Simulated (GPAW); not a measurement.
**Energy-loss spectra of SnSe2 at finite momentum**

Wanted: the plasmon energy of SnSe2 and how it moves with q.

Main program and level: GPAW 26.7.0; DFT, LDA, plane-wave PAW (GPAW data sets), scalar-relativistic, RPA, finite momentum transfer.

Report form: the programs' logs are mostly left out.

## Step 1: The structure

It takes space group P-3m1 (No. 164, trigonal). The conventional cell has a = 3.811 Å, b = 3.811 Å, c = 6.136 Å, α = 90.00°, β = 90.00°, γ = 120.00°. Nearest to Sn lie 6 Se at 2.68 Å. Nearest to Se lie 3 Sn at 2.68 Å. Farther neighbours and most contacts between anions are not listed.

As a file:

```cif
data_structure
_symmetry_space_group_name_H-M 'P 1'
_symmetry_Int_Tables_number 1
_cell_length_a 3.8110
_cell_length_b 3.8110
_cell_length_c 6.1360
_cell_angle_alpha 90.000
_cell_angle_beta 90.000
_cell_angle_gamma 120.000
_cell_volume 77.18
loop_
_atom_site_label
_atom_site_type_symbol
_atom_site_fract_x
_atom_site_fract_y
_atom_site_fract_z
_atom_site_occupancy
Sn1 Sn 0.00000 0.00000 0.00000 1
Se2 Se 0.66667 0.33333 0.75100 1
Se3 Se 0.33333 0.66667 0.24900 1
```

## Step 2: Ground state

First the ground state: is it a metal or has it a gap?

This step: DFT, LDA, plane-wave PAW (GPAW data sets), scalar-relativistic, ground state (GPAW 26.7.0).

File gs.py:

```python
from ase import Atoms
from ase.dft.bandgap import bandgap
from gpaw import GPAW, PW, FermiDirac

atoms = Atoms(['Sn', 'Se', 'Se'],
              cell=[[3.810999999987, 0.000000000000, 0.000000000000],
                    [-1.905499999994, 3.300422813811, 0.000000000000],
                    [0.000000000000, 0.000000000000, 6.136000000000]],
              scaled_positions=[[0.000000000000, 0.000000000000, 0.000000000000],
                                [0.666666666667, 0.333333333333, 0.751000000000],
                                [0.333333333333, 0.666666666667, 0.249000000000]],
              pbc=[True, True, True])
atoms.calc = GPAW(mode=PW(450), xc='LDA', kpts={'size': (9, 9, 4), 'gamma': True},
                  occupations=FermiDirac(0.05), maxiter=150, txt='gs.txt')
print('energy (eV)', atoms.get_potential_energy())
print('Fermi level (eV)', atoms.calc.get_fermi_level())
print('valence electrons', atoms.calc.get_number_of_electrons())
print('gap (eV)', bandgap(atoms.calc, output=None)[0])
print('direct gap (eV)', bandgap(atoms.calc, direct=True, output=None)[0])
atoms.calc.write('gs.gpw')
```

Launch:

```console
$ OMP_NUM_THREADS=1 python gs.py
```

It took 18 s on 1 thread of Arm Neoverse V1, shared host; peak memory 0.17 GiB.

Numbers from this step:

- energy: -13.95 eV
- Fermi energy: 5.209 eV
- gap on the k-mesh: 0.6391 eV
- direct gap on the mesh: 0.8802 eV
- electrons: 26

There is a gap, 0.64 eV on this mesh (points off the mesh can give less).

## Step 3: Bands for the response

The response needs many more empty bands than the density does.

This step: DFT, LDA, plane-wave PAW (GPAW data sets), scalar-relativistic, bands at fixed density (GPAW 26.7.0).

File nscf.py:

```python
from ase.dft.bandgap import bandgap
from gpaw import GPAW, FermiDirac

calc = GPAW('gs.gpw').fixed_density(kpts={'size': (12, 12, 12), 'gamma': True}, nbands=57, convergence={'bands': 51},
                                    occupations=FermiDirac(0.001), txt='nscf.txt')
print('gap (eV)', bandgap(calc, output=None)[0])
print('direct gap (eV)', bandgap(calc, direct=True, output=None)[0])
print('top band over the Fermi level (eV)', min(calc.get_eigenvalues(kpt=k)[50] for k in range(len(calc.get_ibz_k_points()))) - calc.get_fermi_level())
calc.write('full.gpw', mode='all')
```

Launch:

```console
$ OMP_NUM_THREADS=1 python nscf.py
```

Run time: 6 min. Hardware: 1 thread; peak memory 0.52 GiB.

This step gave:

* gap on the k-mesh: 0.5806 eV

## Step 4: Loss at finite momentum

The inverse dielectric function at finite momentum is what electrons and inelastic X-rays measure.

This step: DFT, LDA, plane-wave PAW (GPAW data sets), scalar-relativistic, RPA, finite momentum transfer (GPAW 26.7.0).

File eels.py:

```python
import numpy as np
from gpaw.response.df import DielectricFunction

df = DielectricFunction('full.gpw', frequencies={'type': 'nonlinear', 'domega0': 0.03, 'omega2': 8},
                        ecut=80,
                        eta=0.1,
                        nbands=51,
                        txt='df.txt')
for i, q_c in enumerate([[0.0000000000, 0.0000000000, 0.0833333333], [0.0000000000, 0.0000000000, 0.1666666667], [0.0000000000, 0.0000000000, 0.3333333333], [0.0000000000, 0.0000000000, 0.5000000000]]):
    df.get_eels_spectrum(xc='RPA', q_c=np.array(q_c), filename=f'eels_{i}.csv')
```

Launch:

```console
$ OMP_NUM_THREADS=1 python eels.py
```

Wall time 2.4 min (1 thread); peak memory 0.6 GiB.

Read-outs, printed or worked out from the files:

| Property | Result |
| --- | --- |
| centre of weight of the strongest loss peak in the window | 18.17 eV |

The momentum lies along (0.00, 0.00, 1.00); shown as far as the bands summed reach, 29 eV; sum at mesh points, not converged in k. Loss function −Im 1/ε(q,E) against energy loss; read off at these points:

```csv
energy loss (eV),q = 0.09 Å⁻¹,q = 0.17 Å⁻¹,q = 0.34 Å⁻¹,q = 0.51 Å⁻¹
0.0,0,0,0,0
1.0,0.00825,0.00511,0.00403,0.00344
2.0,0.0849,0.0902,0.0806,0.0649
3.0,0.153,0.160,0.140,0.102
4.0,0.0581,0.0581,0.0571,0.0569
5.0,0.0913,0.0885,0.0845,0.0801
6.0,0.156,0.146,0.141,0.0954
7.0,0.185,0.191,0.209,0.209
8.0,0.232,0.220,0.174,0.142
9.0,0.168,0.178,0.182,0.161
10.0,0.209,0.207,0.210,0.198
11.0,0.250,0.242,0.232,0.268
12.0,0.283,0.288,0.316,0.322
13.0,0.446,0.448,0.440,0.431
14.0,0.734,0.686,0.644,0.566
15.0,0.958,0.964,0.803,0.711
16.0,1.46,1.47,1.24,1.03
17.0,2.12,2.13,1.85,1.52
18.0,2.81,2.87,2.59,2.13
18.3,2.95,2.87,2.68,2.23
18.5,2.93,2.91,2.77,2.42
18.7,2.83,2.81,2.72,2.51
19.0,2.53,2.53,2.53,2.30
20.0,1.67,1.70,1.73,1.75
21.0,1.09,1.13,1.25,1.37
22.0,0.695,0.729,0.823,0.998
23.0,0.548,0.570,0.681,0.855
24.0,0.446,0.468,0.569,0.683
25.0,0.519,0.539,0.584,0.704
26.0,0.565,0.580,0.640,0.741
27.0,0.676,0.687,0.725,0.808
28.0,0.743,0.740,0.751,0.782
```

The loss function −Im 1/ε(q,E) (q = 0.09 Å⁻¹) has its highest peak at 18.3 eV.

## Step 5: Loss with ALDA

The adiabatic LDA kernel adds short-range exchange and correlation to the response; in crystals it binds no excitons.

This step: DFT, LDA, plane-wave PAW (GPAW data sets), scalar-relativistic, linear-response TDDFT with the ALDA kernel, finite momentum transfer (GPAW 26.7.0).

File eels.py:

```python
import numpy as np
from gpaw.response.df import DielectricFunction

df = DielectricFunction('full.gpw', frequencies={'type': 'nonlinear', 'domega0': 0.03, 'omega2': 8},
                        ecut=80,
                        eta=0.1,
                        nbands=51,
                        txt='df.txt')
for i, q_c in enumerate([[0.0000000000, 0.0000000000, 0.2500000000], [0.0000000000, 0.0000000000, 0.5000000000]]):
    df.get_eels_spectrum(xc='ALDA', q_c=np.array(q_c), filename=f'eels_{i}.csv')
```

Launch:

```console
$ OMP_NUM_THREADS=1 python eels.py
```

The job ended after 76 s (1 thread; peak memory 1.4 GiB).

Numbers from this step:

| Property | Result |
| --- | --- |
| centre of weight of the strongest loss peak in the window | 18.25 eV |

The momentum lies along (0.00, 0.00, 1.00); shown as far as the bands summed reach, 29 eV; sum at mesh points, not converged in k. The loss function −Im 1/ε(q,E) by energy loss; read off at these points:

```csv
energy loss (eV),q = 0.26 Å⁻¹,q = 0.51 Å⁻¹
0.0,0,0
1.0,0.00425,0.00343
2.0,0.0821,0.0659
3.0,0.133,0.0947
4.0,0.0523,0.0536
5.0,0.0783,0.0796
6.0,0.133,0.0970
7.0,0.183,0.206
8.0,0.187,0.146
9.0,0.177,0.162
10.0,0.203,0.204
11.0,0.225,0.282
12.0,0.299,0.339
13.0,0.466,0.449
14.0,0.665,0.585
15.0,0.902,0.742
16.0,1.43,1.12
17.0,2.16,1.67
18.0,3.00,2.32
18.3,3.05,2.39
18.7,2.90,2.64
19.0,2.64,2.33
20.0,1.80,1.86
21.0,1.21,1.45
22.0,0.809,1.04
23.0,0.640,0.877
24.0,0.520,0.691
25.0,0.548,0.697
26.0,0.613,0.723
27.0,0.718,0.779
28.0,0.726,0.730
```

The loss function −Im 1/ε(q,E) (q = 0.26 Å⁻¹) has its highest peak at 18.3 eV.

## Step 6: Outcome

| Property | Result |
| --- | --- |
| centre of weight of the strongest loss peak in the window (loss at finite momentum, q = 0.09 per Å) | 18.2 eV |
| centre of weight of the strongest loss peak in the window (loss with ALDA, q = 0.26 per Å) | 18.2 eV |

At q = 0.09 Å⁻¹ the loss function has distinct maxima near 2.6 eV, 18.3 eV and 28.0 eV. Loss at finite momentum: the centre of weight of the main loss peak, taken over the points above half height, moves from 18.2 eV at q = 0.09 Å⁻¹ to 18.8 eV at 0.51 Å⁻¹. Heights and fine structure depend on the k-mesh and the broadening typed. The window ends at 29 eV, and stronger loss can lie above it. Excitons are missing, and the LDA gap sets the onset of loss too low as a rule.

[Machine, clock and banner lines and Python warnings are left out of the logs.]

[Logs are printed without paths, hosts, clocks, repeated set-up lines and the standing remarks that a program may print on its own settings, such as how far it seeks lower states.]

[Hosts, paths, dates, database ids (printed as entryN), source tags and the programs' standing remarks are cut or masked in the printed files.]
